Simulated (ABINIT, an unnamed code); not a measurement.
# SiC (Moissanite 3C): elastic constants by linear response, part 2 of 3

How stiff is SiC (Moissanite 3C), and how do its ions respond?

ABINIT 10.8.3; DFT LDA, scalar-relativistic, plane waves, PseudoDojo norm-conserving pseudopotentials.

So far. Step 5 (Zone-centre response): The acoustic modes at Γ come out as far as 0.4 cm⁻¹ from zero, where they should vanish, a small numerical error; the Born charges miss their sum rule by 0.0015 e, which is good. The relaxed cell has a = 4.326 Å (conventional setting).

### Step 6. Modes with the sum rule

anaddb reads the merged derivatives, imposes the acoustic sum rule and charge neutrality, and adds the LO-TO term along chosen directions. Relaxed-ion constants follow from the clamped ones, the internal strain and the force constants.

Contents of anaddb.abi:

```
ddb_filepath "gamma_DDB"
output_file "anaddb.abo"
outdata_prefix "anaddb"
asr 1
chneut 1
enunit 2
eivec 1
nph1l 1
qph1l 0.0 0.0 0.0 1.0
dieflag 3
nph2l 3
qph2l 
    1.0 0.0 0.0 0.0
    0.0 0.0 1.0 0.0
    1.0 1.0 1.0 0.0
elaflag 3
instrflag 1
piezoflag 3
```

Contents of mrgddb.in:

```
gamma_DDB
merged
2
dfpt_gammao_DS2_DDB
gso_DDB
```

Run with:

```bash
mrgddb < mrgddb.in > mrgddb.log
OMP_NUM_THREADS=1 anaddb anaddb.abi > anaddb.log
```

anaddb.abo, the main output file:

```text
[banners, grids, parts of the stress and lines that vanish by symmetry left out]
-outvars_anaddb: echo values of input variables ----------------------

 Flags :
[...]
Dielectric Tensor and Effective Charges
[...]
Effective charge tensors after
[...]
Phonon wavevector (reduced coordinates) :  0.00000  0.00000  0.00000
 Phonon energies in Hartree :
[...]
Phonon energies in meV     :
-  0.000000E+00  0.000000E+00  0.000000E+00  9.893885E+01  9.893885E+01
-  9.893885E+01
 Phonon frequencies in cm-1    :
-  0.000000E+00  0.000000E+00  0.000000E+00  7.979957E+02  7.979957E+02
-  7.979957E+02
 Phonon frequencies in Thz     :
-  0.000000E+00  0.000000E+00  0.000000E+00  2.392331E+01  2.392331E+01
-  2.392331E+01
 Phonon energies in Kelvin  :
-  0.000000E+00  0.000000E+00  0.000000E+00  1.148138E+03  1.148138E+03
-  1.148138E+03
[...]
-  1  0.00000000E+00  5.98387031E-07  3.69884971E-03
-     0.00000000E+00  0.00000000E+00  0.00000000E+00
-  2  0.00000000E+00  5.98387147E-07  3.69885043E-03
-     0.00000000E+00  0.00000000E+00  0.00000000E+00
[...]
-  1  6.93582309E-07  3.69884965E-03 -5.98387036E-07
-     0.00000000E+00  0.00000000E+00  0.00000000E+00
-  2  6.93582443E-07  3.69885036E-03 -5.98387152E-07
-     0.00000000E+00  0.00000000E+00  0.00000000E+00
[...]
-  1  3.69884969E-03 -6.93582313E-07  0.00000000E+00
-     0.00000000E+00  0.00000000E+00  0.00000000E+00
-  2  3.69885041E-03 -6.93582447E-07  0.00000000E+00
-     0.00000000E+00  0.00000000E+00  0.00000000E+00
[...]
-  1  1.27335126E-07  4.90369541E-07 -2.41888527E-03
-     0.00000000E+00  0.00000000E+00  0.00000000E+00
-  2 -2.97749562E-07 -1.14663817E-06  5.65611432E-03
-     0.00000000E+00  0.00000000E+00  0.00000000E+00
[...]
-  1  1.05523755E-07 -2.41888527E-03 -4.90363986E-07
-     0.00000000E+00  0.00000000E+00  0.00000000E+00
-  2 -2.46747719E-07  5.65611432E-03  1.14662518E-06
-     0.00000000E+00  0.00000000E+00  0.00000000E+00
[...]
-  1  2.41888532E-03  1.05497939E-07  1.27356516E-07
-     0.00000000E+00  0.00000000E+00  0.00000000E+00
-  2 -5.65611443E-03 -2.46687353E-07 -2.97799578E-07
-     0.00000000E+00  0.00000000E+00  0.00000000E+00
[...]
-     1         -0.000000    -0.000000    -0.000000     0.000000
-     2         -0.000000    -0.000000     0.000000     0.000000
-     3         -0.000000     0.000000    -0.000000     0.000000
-     4          0.000188     0.000725    -3.573838     3.573838
-     5          0.000156    -3.573838    -0.000724     3.573838
-     6          3.573838     0.000156     0.000188     3.573838
[...]
-   1     Real    0.0000E+00  0.0000E+00  0.0000E+00  0.0000E+00  0.0000E+00  0.0000E+00  0.0000E+00
[...]
-   2     Real    0.0000E+00  0.0000E+00  0.0000E+00  0.0000E+00  0.0000E+00  0.0000E+00  0.0000E+00
[...]
-   3     Real    0.0000E+00  0.0000E+00  0.0000E+00  0.0000E+00  0.0000E+00  0.0000E+00  0.0000E+00
[...]
-   4     Real    1.3394E-12  1.9864E-11  4.8334E-04  5.1581E-12 -2.5444E-08 -9.7985E-08  4.8334E-04
[...]
-   5     Real    9.1986E-13  4.8334E-04  1.9864E-11 -2.1086E-08 -4.2745E-12  9.7984E-08  4.8334E-04
[...]
-   6     Real    4.8334E-04  9.1941E-13  1.3399E-12  2.1080E-08  2.5448E-08  1.1099E-12  4.8334E-04
[...]
Phonon at Gamma, with non-analyticity in the
[...]
Phonon energies in Hartree :
[...]
Phonon energies in meV     :
-  0.000000E+00  0.000000E+00  0.000000E+00  9.893885E+01  9.893885E+01
-  1.207322E+02
 Phonon frequencies in cm-1    :
-  0.000000E+00  0.000000E+00  0.000000E+00  7.979957E+02  7.979957E+02
-  9.737707E+02
 Phonon frequencies in Thz     :
-  0.000000E+00  0.000000E+00  0.000000E+00  2.392331E+01  2.392331E+01
-  2.919291E+01
 Phonon energies in Kelvin  :
-  0.000000E+00  0.000000E+00  0.000000E+00  1.148138E+03  1.148138E+03
-  1.401039E+03
[...]
-  1  0.00000000E+00  6.01152852E-07  3.69884971E-03
-     0.00000000E+00  0.00000000E+00  0.00000000E+00
-  2  0.00000000E+00  6.01152968E-07  3.69885043E-03
-     0.00000000E+00  0.00000000E+00  0.00000000E+00
[...]
Phonon at Gamma, with non-analyticity in the
[...]
Phonon energies in Hartree :
[...]
Phonon energies in meV     :
-  0.000000E+00  0.000000E+00  0.000000E+00  9.893885E+01  9.893885E+01
-  1.207322E+02
 Phonon frequencies in cm-1    :
-  0.000000E+00  0.000000E+00  0.000000E+00  7.979957E+02  7.979957E+02
-  9.737707E+02
 Phonon frequencies in Thz     :
-  0.000000E+00  0.000000E+00  0.000000E+00  2.392331E+01  2.392331E+01
-  2.919291E+01
 Phonon energies in Kelvin  :
-  0.000000E+00  0.000000E+00  0.000000E+00  1.148138E+03  1.148138E+03
-  1.401039E+03
[...]
Phonon at Gamma, with non-analyticity in the
[...]
Phonon energies in Hartree :
[...]
Phonon energies in meV     :
-  0.000000E+00  0.000000E+00  0.000000E+00  9.893885E+01  9.893885E+01
-  1.207322E+02
 Phonon frequencies in cm-1    :
-  0.000000E+00  0.000000E+00  0.000000E+00  7.979957E+02  7.979957E+02
-  9.737707E+02
 Phonon frequencies in Thz     :
-  0.000000E+00  0.000000E+00  0.000000E+00  2.392331E+01  2.392331E+01
-  2.919291E+01
 Phonon energies in Kelvin  :
-  0.000000E+00  0.000000E+00  0.000000E+00  1.148138E+03  1.148138E+03
-  1.401039E+03
[...]
-  1  8.04770578E-06 -3.69878168E-03 -2.09528841E-05
-     0.00000000E+00  0.00000000E+00  0.00000000E+00
-  2  8.04778600E-06 -3.69878232E-03 -2.09528095E-05
-     0.00000000E+00  0.00000000E+00  0.00000000E+00
[...]
-  1  3.69883612E-03  8.01349498E-06  6.06844252E-06
-     0.00000000E+00  0.00000000E+00  0.00000000E+00
-  2  3.69883676E-03  8.01341785E-06  6.06836501E-06
-     0.00000000E+00  0.00000000E+00  0.00000000E+00
[...]
-  1  4.58388297E-04  1.43451052E-03 -1.89289882E-03
-     0.00000000E+00  0.00000000E+00  0.00000000E+00
-  2 -1.07185597E-03 -3.35433664E-03  4.42619261E-03
-     0.00000000E+00  0.00000000E+00  0.00000000E+00
[...]
-  1  1.92108068E-03 -1.35751625E-03 -5.63564428E-04
-     0.00000000E+00  0.00000000E+00  0.00000000E+00
-  2 -4.49209066E-03  3.17429983E-03  1.31779083E-03
-     0.00000000E+00  0.00000000E+00  0.00000000E+00
[...]
Direction                     Dielectric constant
[...]
Elastic Tensor (clamped ion) (unit:10^2GP):
[...]
Elastic Tensor (relaxed ion) (unit:10^2GP):
[...]
Calculation of the tensor related to piezoelectric effetc
[...]
Proper piezoelectric constants (clamped ion) (unit:c/m^2)
[...]
Proper piezoelectric constants (relaxed ion) (unit:c/m^2)
[...]
0.00000000      0.04250944     -0.00000000
     -0.00000000     -0.00000000      0.04250941
-
```

Read from the output:

* mean static dielectric constant: 10.24
* highest mode moved by the LO-TO term: 973.8 cm⁻¹

No LO-TO term; unit eigenvectors of the mass-weighted matrix, from anaddb's displacements. The modes at Γ (shares of kinetic energy by element, %):

| mode | frequency (cm⁻¹) | symmetry | Si % | C % |
| --- | --- | --- | --- | --- |
| 1 | 0.0 | acoustic | 70 | 30 |
| 2 | 0.0 | acoustic | 70 | 30 |
| 3 | 0.0 | acoustic | 70 | 30 |
| 4 | 798.0 | T2 | 30 | 70 |
| 5 | 798.0 | T2 | 30 | 70 |
| 6 | 798.0 | T2 | 30 | 70 |

Displacements in mode 4 (798.0 cm⁻¹), the largest set to 1:
```
Si1  0.00  0.00 -0.43
C2   0.00  0.00  1.00
```

Trace of the oscillator strength, degenerate modes summed. Lines of the infrared spectrum (strongest = 100):

| position (cm⁻¹) | lines merged | IR intensity, relative |
| --- | --- | --- |
| 798 | 3 | 100 |

Static dielectric tensor (ions relaxed, fixed cell):

```
10.24  0.00  0.00
 0.00 10.24  0.00
 0.00  0.00 10.24
```

C, clamped ions (GPa):

```
401.2 140.2 140.2   0.0   0.0   0.0
140.2 401.2 140.2   0.0   0.0   0.0
140.2 140.2 401.2   0.0   0.0   0.0
  0.0   0.0   0.0 284.2   0.0   0.0
  0.0   0.0   0.0   0.0 284.2   0.0
  0.0   0.0   0.0   0.0   0.0 284.2
```

C, relaxed ions (GPa):

```
401.2 140.2 140.2   0.0   0.0   0.0
140.2 401.2 140.2   0.0   0.0   0.0
140.2 140.2 401.2   0.0   0.0   0.0
  0.0   0.0   0.0 254.0   0.0   0.0
  0.0   0.0   0.0   0.0 254.0   0.0
  0.0   0.0   0.0   0.0   0.0 254.0
```

Piezoelectric e, clamped ions (C/m²). Tensor:

| field along | xx | yy | zz | yz | xz | xy |
| --- | --- | --- | --- | --- | --- | --- |
| x | 0 | 0 | 0 | -0.9053 | 0 | 0 |
| y | 0 | 0 | 0 | 0 | -0.9053 | 0 |
| z | 0 | 0 | 0 | 0 | 0 | -0.9053 |

Piezoelectric e, relaxed ions (C/m²). Tensor:

| field along | xx | yy | zz | yz | xz | xy |
| --- | --- | --- | --- | --- | --- | --- |
| x | 0 | 0 | 0 | 0.0425 | 0 | 0 |
| y | 0 | 0 | 0 | 0 | 0.0425 | 0 |
| z | 0 | 0 | 0 | 0 | 0 | 0.0425 |

The rule moves no optical mode by more than 0.1 cm⁻¹.

### Step 7. A second program

A second program on the same cell, potentials, cutoff and meshes tests the implementation of the phonon response, not its convergence. Its field response is summed in its own way.

This step: DFT LDA, scalar-relativistic, plane waves, PseudoDojo norm-conserving pseudopotentials (unnamed code).

Contents of input.yaml:

```yaml
crystal:
  lattice:
    - [0.0, 2.1628372774, 2.1628372774]
    - [2.1628372774, 0.0, 2.1628372774]
    - [2.1628372774, 2.1628372774, 0.0]
  atoms:
    - { symbol: Si, position: [0.0, 0.0, 0.0] }
    - { symbol: C, position: [0.25, 0.25, 0.25] }
kpoints:
  mp_grid: { grid: [12, 12, 12] }
hamiltonian:
  xc: lda
  pseudopotentials: { kind: nc, accuracy: standard }
scf:
  occupations: { method: fixed }
output:
  eigenvalues: true
basis:
  ecutwfc: 1006.821
phonons:
  method: dfpt
  dielectric: true
  rigid_motions: translations
```

Run with:

```bash
dft run input.yaml --threads 8 --pin off --max-ram 16384MiB --backend cpu --events-out ev --progress --plain --runs-dir out
```

The program printed:

```text
Warning: basis.ecutwfc = 1006.821 eV is below the records' recommended 1115.666836 eV, and the density's cutoff is lower with it unless basis.ecutrho_ratio is high enough to keep the records' density cutoff: compare with a run at a higher cutoff
Engine: dft, aarch64-unknown-linux-gnu
Pseudopotentials: kind: nc
Pseudopotential: Si, nc, valence charge 4, recommended cutoff 435.38218 eV (normal), Si.nc.paw (PseudoDojo's, or run here from an input of PseudoDojo's; its table is named by hamiltonian.pseudopotentials.accuracy)
Pseudopotential: C, nc, valence charge 4, recommended cutoff 1115.666836 eV (normal), C.nc.paw (PseudoDojo's, or run here from an input of PseudoDojo's; its table is named by hamiltonian.pseudopotentials.accuracy)
Functional definition: SPW92
  exchange = slater_x
  correlation = pw_c
Crystal: 2 atoms, lattice volume = 20.235 Å³
Basis set: ecut = 1006.821 eV, 1459 PW (Γ), exchange–correlation on 64×64×64 points (8 copies of the dense FFT grid, shifted against one another)
Bands: 8, of which v1, the nominal top of the filled ones, is band 4 counted from 1 (3 counted from 0)
Symmetry: 24 space group operations
k-points: 280 of 1728 (irreducible under 4 space group operations, time reversal used)
Non-local potential: Si, projectors of the file, l = 0: 2, l = 1: 2, l = 2: 2
Non-local potential: C, projectors of the file, l = 0: 2, l = 1: 2
Initial density: superposition of atomic densities (chi_scale 0.1, normalization cell, long waves kept (reshape's long-wave potential 0.00 eV rms))
Initial wavefunctions: pseudopotential atomic-orbital guess
Functional: x = slater, c = lda
SCF iter   1: F=—  HF=-282.454891 eV  |F-HF|=—  |Δ(HF+E_count)|=         —  Δρ=1.48e-1  dr2=5.29e0  ethr=3.10e-3  ⟨swp⟩=4.6  Hψ=16002  notcnv=0  defer=524
preconditioner: auto → none  [insulator: Δε(μ)=3.439 eV  Ē_g=14.919 eV  n_scr=0 (ndim 8)  ℏωp=23.3 eV  f_vac=0.000  ε∞_Penn≈3.4]
SCF iter   2: F=—  HF=-280.834133 eV  |F-HF|=—  |Δ(HF+E_count)|=    1.62e0  Δρ=5.07e-2  dr2=3.33e-1  ethr=3.10e-3  ⟨swp⟩=3.1  Hψ=7331  notcnv=0  defer=526
SCF iter   3: F=—  HF=-280.740175 eV  |F-HF|=—  |Δ(HF+E_count)|=   9.40e-2  Δρ=1.93e-2  dr2=3.80e-2  ethr=3.10e-3  ⟨swp⟩=2.6  Hψ=4246  notcnv=0  defer=529
SCF iter   4: F=—  HF=-280.731160 eV  |F-HF|=—  |Δ(HF+E_count)|=   9.02e-3  Δρ=1.08e-3  dr2=1.14e-4  ethr=4.75e-4  ⟨swp⟩=2.0  Hψ=2661  notcnv=0  defer=539
SCF iter   5: F=—  HF=-280.731203 eV  |F-HF|=—  |Δ(HF+E_count)|=   4.38e-5  Δρ=1.72e-4  dr2=2.34e-6  ethr=1.42e-6  ⟨swp⟩=2.1  Hψ=3571  notcnv=0  defer=546
SCF iter   6: F=—  HF=-280.731203 eV  |F-HF|=—  |Δ(HF+E_count)|=   1.17e-7  Δρ=2.26e-5  dr2=5.39e-8  ethr=2.93e-8  ⟨swp⟩=2.0  Hψ=3138  notcnv=0  defer=10
SCF iter   7: F=—  HF=-280.731203 eV  |F-HF|=—  |Δ(HF+E_count)|=   7.99e-8  Δρ=2.20e-6  dr2=3.53e-10  ethr=6.73e-10  ⟨swp⟩=1.9  Hψ=3062  notcnv=0
SCF iter   8: F=-280.731203 eV  HF=-280.731203 eV  |F-HF|=1.42e-12  |Δ(HF+E_count)|=  8.99e-11  Δρ=1.49e-7  dr2=2.56e-12  ethr=1.25e-12  ⟨swp⟩=7.2  Hψ=13801  notcnv=0
SCF 1 converged in 8 iterations: F = -280.731203 eV  dr2 = 2.56e-12
NSCF: frozen V_eff on 1 k-points
DFPT response loops at Γ: preconditioner auto → none (the input reference at scf.mixing.eps_inf says where Resta's filter doesn't serve); β = 0.50; Broyden in place of MSR1
── the response to a field inside a basis, on 12×12×12 k-points: an SCF that follows is theirs, and a resumed run solves both again ──
Bands: 5, of which v1, the nominal top of the filled ones, is band 4 counted from 1 (3 counted from 0)
k-points: 182 of 1728 (irreducible under 6 space group operations, time reversal used)
Initial density: handed on by an earlier stage of this run
Initial wavefunctions: pseudopotential atomic-orbital guess (no wavefunctions were taken with the density)
Eigensolver: Dense (182 Hₖ)
SCF iter   1: F=—  HF=-280.732199 eV  |F-HF|=—  |Δ(HF+E_count)|=         —  Δρ=3.28e-4  dr2=1.78e-6  ethr=1.00e-1
preconditioner: auto → none  [insulator: Δε(μ)=1.473 eV  Ē_g=10.739 eV  n_scr=0 (ndim 8)  ℏωp=23.3 eV  f_vac=0.000  ε∞_Penn≈5.7]
SCF iter   2: F=—  HF=-280.732200 eV  |F-HF|=—  |Δ(HF+E_count)|=   1.33e-6  Δρ=1.66e-4  dr2=3.90e-7  ethr=2.22e-8
SCF iter   3: F=-280.732201 eV  HF=-280.732201 eV  |F-HF|=1.36e-8  |Δ(HF+E_count)|=   4.91e-7  Δρ=4.01e-5  dr2=6.71e-8  ethr=4.88e-9
SCF 1 converged in 3 iterations: F = -280.732201 eV  dr2 = 6.71e-8
DFPT response loops at Γ: mixed as the last ones told, above
SCF converged after 8 iterations
Free energy (F): -280.731203 eV
Harris-Foulkes:  -280.731203 eV  (|F-HF|=1.42e-12)
Internal energy: -280.731203 eV  (E = F + TS)
E sigma→0 (E₀):  -280.731203 eV
Fermi energy:    9.534346 eV
--- Per-component energies (eV) ---
  E_band       = 28.859161
  E_kinetic    = 162.495364
  E_local      = -92.272678  (includes V_loc(G=0)·N_el)
  E_nonlocal   = 8.012108
  E_hartree    = 31.218048
  E_xc         = -103.272098
  E_vxc        = -111.811716  (∫ρ·V_xc dr)
  E_ewald      = -286.911948
  E_smearing   = -0.000000  (= −TS)
  E_closure    = -0.000000  (closes the sum)
  Σ components = -280.731203   (vs F -280.731203, Δ=0.00e0)
--- Band table (eV; the first three rows and the last of 280) ---
  k-point 0: bands = ["-5.9664", "9.5343", "9.5343", "9.5343", "16.0849", "16.8919", "16.8919", "16.8919"]
  k-point 1: bands = ["-5.8278", "8.8132", "9.4382", "9.4382", "16.2628", "17.0692", "17.0692", "17.0852"]
  k-point 2: bands = ["-5.4158", "7.1641", "9.2005", "9.2005", "16.0429", "17.4117", "17.4117", "18.0271"]
  k-point 279: bands = ["-0.5041", "2.4591", "4.4113", "4.7351", "14.7192", "19.0914", "19.1142", "19.2803"]
--- Phonons (Γ-DFPT): 2 representative perturbations + reference, on 280 of 1728 k-points (Σ response iterations 6) ---
  k mesh reduced under 4 symmetry operations, with k and −k counted as one. Each operation leaves every solved perturbation unchanged. A smaller set is not considered because the run solves the response to a homogeneous field
  ASR residual: 1.011e-4 → 0.000e0 eV/Å²; symmetrization residual: 1.521e-9 eV/Å²
  ASR residual per site (eV/Å²): 4.26e-6 1.01e-4
  Γ frequencies (cm⁻¹): 0.00 0.00 0.00 798.01 798.01 798.01
  ε∞ (high-frequency dielectric tensor):
        6.869513    -0.000000     0.000000
       -0.000000     6.869513     0.000000
        0.000000     0.000000     6.869513
  ε⁰ (static dielectric tensor: ions relaxed, cell fixed):
       10.233248     0.000000     0.000000
        0.000000    10.233248    -0.000000
        0.000000    -0.000000    10.233248
  ε⁰ − ε∞ (ionic part):
        3.363735     0.000000     0.000000
        0.000000     3.363735    -0.000000
        0.000000    -0.000000     3.363735
  softest optical mode at Γ: 798.01 cm⁻¹; the repairs (sum rule, projections) moved no ω² at Γ by more than (1.51 cm⁻¹)²
  Born effective charges Z* (e; rows j = field, columns β = displacement):
    site 0:
         2.72230    0.00000    0.00000
        -0.00000    2.72230    0.00000
        -0.00000    0.00000    2.72230
    site 1:
        -2.72230   -0.00000   -0.00000
         0.00000   -2.72230   -0.00000
         0.00000   -0.00000   -2.72230
  Z* charge neutrality: 2.396e-4 e pre-enforcement
  solved inside a basis spanned on kpoints, on 12×12×12 k-points, its susceptibility summed on 16×16×16: ε∞ is read to err by 1.9e-2, Z* by 8.8e-3 e (field_mesh: kpoints solves on kpoints); Z* is corrected for what the basis lacks
  optical modes at Γ without the LO–TO term, one row a degenerate level:
      ω (cm⁻¹)  modes    IR ((D/Å)²/amu)
        798.01      3            60.9681
  optical modes at Γ + LO–TO along q̂ = [1.0000, 0.0000, 0.0000]:
      ω (cm⁻¹)  modes    IR ((D/Å)²/amu)
        798.01      2            40.6454
        973.99      1            20.3227
  optical modes at Γ + LO–TO along q̂ = [0.0000, 1.0000, 0.0000]:
      ω (cm⁻¹)  modes    IR ((D/Å)²/amu)
        798.01      2            40.6454
        973.99      1            20.3227
  optical modes at Γ + LO–TO along q̂ = [0.0000, 0.0000, 1.0000]:
      ω (cm⁻¹)  modes    IR ((D/Å)²/amu)
        798.01      2            40.6454
        973.99      1            20.3227
```

Wall time 11 s (8 threads); peak memory 0.74 GiB.

This step gave:

- sum-rule residual before enforcement: 1.01e-4 eV/Å²
- miss of the charge sum rule: 2.40e-4 e
- estimated error of the dielectric tensor: 0.01932
- estimated error of the Born charges: 0.008781 e
- highest optical zone-centre mode (no LO-TO term): 798.0 cm⁻¹
- lowest optical zone-centre mode: 798.0 cm⁻¹
- mean high-frequency dielectric constant: 6.870
- largest Born charge in size (third of the trace): 2.722 e
- mean static dielectric constant: 10.23
- highest mode moved by the LO-TO term: 974.0 cm⁻¹

Transverse modes. Infrared lines, with heights relative to the strongest:

| position (cm⁻¹) | label | IR intensity ((D/Å)²/amu), degenerate modes summed, relative |
| --- | --- | --- |
| 798 | T2 | 100 |

### Step 8. Side by side: ABINIT PseudoDojo and the unnamed code, PseudoDojo

Numbers from this step:

| Item | Value |
| --- | --- |
| root-mean-square difference | 0.01 cm⁻¹ |
| largest difference | 0.01 cm⁻¹ |

Frequencies side by side, by row:

| q (reciprocal lattice) | mode | ABINIT PseudoDojo (cm⁻¹) | unnamed code, PseudoDojo (cm⁻¹) |
| --- | --- | --- | --- |
| 0 0 0 | 1 | 0 | 0 |
| 0 0 0 | 2 | 0 | 0 |
| 0 0 0 | 3 | 0 | 0 |
| 0 0 0 | 4 | 798 | 798 |
| 0 0 0 | 5 | 798 | 798 |
| 0 0 0 | 6 | 798 | 798 |

The two runs side by side. Further quantities:

| quantity | ABINIT PseudoDojo | unnamed code, PseudoDojo |
| --- | --- | --- |
| mean ε∞ | 6.88 | 6.869 |
| largest Born charge in size (e; the first before, the second after the charge sum rule) | 2.723 | 2.722 |
| summed IR intensity ((D/Å)²/amu) | 60.98 | 60.97 |

At the zone centre the largest difference (acoustic modes at Γ apart) is 0.001 % of the highest mode.

[end of part 2 of 3]

[Host names and launcher messages were left out of these logs when they were recorded.]

[Logs are printed without paths, hosts, clocks, repeated set-up lines and the standing remarks that a program may print on its own settings, such as how far it seeks lower states.]

[Hosts, paths, dates, database ids (printed as entryN), source tags and the programs' standing remarks are cut or masked in the printed files.]
